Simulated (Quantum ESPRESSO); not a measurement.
# Pd (Palladium): vibrational entropy S against temperature, fitted and tested on a withheld row

System: Pd (Palladium), 1 Pd in the cell, space group Fm-3m. Cell as run: a = 2.713, b = 2.713, c = 2.713 Å, angles 60.0, 60.0, 60.0°, 1 atoms. From the study “Pd (Palladium): electron-phonon coupling”.

Method: DFT LDA, scalar-relativistic, plane waves, PseudoDojo norm-conserving pseudopotentials (Quantum ESPRESSO 7.5). Settings shared by all rows: cutoff 82 Ry, 16×16×16 k-mesh, Marzari-Vanderbilt occupations, smearing width 0.02 Ry, 4×4×4 q-mesh, acoustic sum rule “crystal”, DOS mesh 20×20×20. These are harmonic frequencies at zero temperature: anharmonic shifts and linewidths and thermal expansion are left out.

Harmonic thermodynamic functions per atom, summed over the density of states scaled to three modes an atom; melting is ignored.

The table, with one value held back:

```tsv
temperature (K)	vibrational entropy S (J/mol-atom/K)
0	0.00
50	2.87
100	11.02
200	24.75
300	34.10
400	?
500	46.44
600	50.92
700	54.72
800	58.02
900	60.94
1000	63.56
```

**Question.** Fit the rows given and predict the vibrational entropy S at temperature = 400 K.

**Law.** At high temperature the harmonic entropy is S = 3R [ln(T/θ₀) + 1] + b/T², with kθ₀ the geometric mean of ħω, so S − 3R ln T is a straight line in 1/T² (3R = 24.943 J/(mol K), T in K). Only rows from 300 K up are used. In symbols, S − 3R ln T = c0 + c1 (10⁴/T²), with vibrational entropy S in J/mol-atom/K.

**Fit.** Least squares on 7 rows: the means are 0.0338953 for 10⁴/T² and -108.61 for S − 3R ln T; the sums about the means are Sxx = 0.00758787 and Sxy = 0.0431049. So c1 = Sxy/Sxx = 5.6808 and c0 = -108.61 − c1 × 0.0338953 = -108.802.

```tsv
temperature (K)	10⁴/T²	S − 3R ln T	computed	fit	computed − fit
300	0.11111	-108.1717	34.10	34.101	-0.001
500	0.04	-108.5735	46.44	46.439	0.001
600	0.027778	-108.6412	50.92	50.917	0.003
700	0.020408	-108.6862	54.72	54.720	0.000
800	0.015625	-108.7169	58.02	58.024	-0.004
900	0.012346	-108.7349	60.94	60.943	-0.003
1000	0.01	-108.7429	63.56	63.558	0.002
```

The intercept is 3R (1 − ln θ₀), so θ₀ = exp(1 − c0/3R) = 213 K, or 148 cm⁻¹.

**Prediction.** At temperature = 400 K, 10⁴/T² = 0.0625, the fit gives S − 3R ln T = -108.4470, so the law predicts 41.001 J/mol-atom/K. The computed value is 41.00 J/mol-atom/K, within one unit of its last digit of the prediction. The row lies between fitted rows, so this is an interpolation.

Measured cost of this study's runs, whether or not they are used above (LDA, Pd, 1 atom, k-mesh 16×16×16, cutoff 82 Ry, q-mesh 4×4×4), on shared hosts:

| program | run | hardware | wall time |
| --- | --- | --- | --- |
| Quantum ESPRESSO's ph.x | phonons by linear response | 4 MPI ranks of Arm Neoverse V2 | 54 min |
| Quantum ESPRESSO's matdyn.x | phonon density of states, Eliashberg function | 1 thread of Arm Neoverse V2 | 31 s |

Each time is that of one step. Some steps read the files of earlier runs, which need not all be listed here.

[Host names and launcher messages were left out of these logs when they were recorded.]

[Logs are printed without paths, hosts, clocks, repeated set-up lines and the standing remarks that a program may print on its own settings, such as how far it seeks lower states.]

[Hosts, paths, dates, database ids (printed as entryN), source tags and the programs' standing remarks are cut or masked in the printed files.]
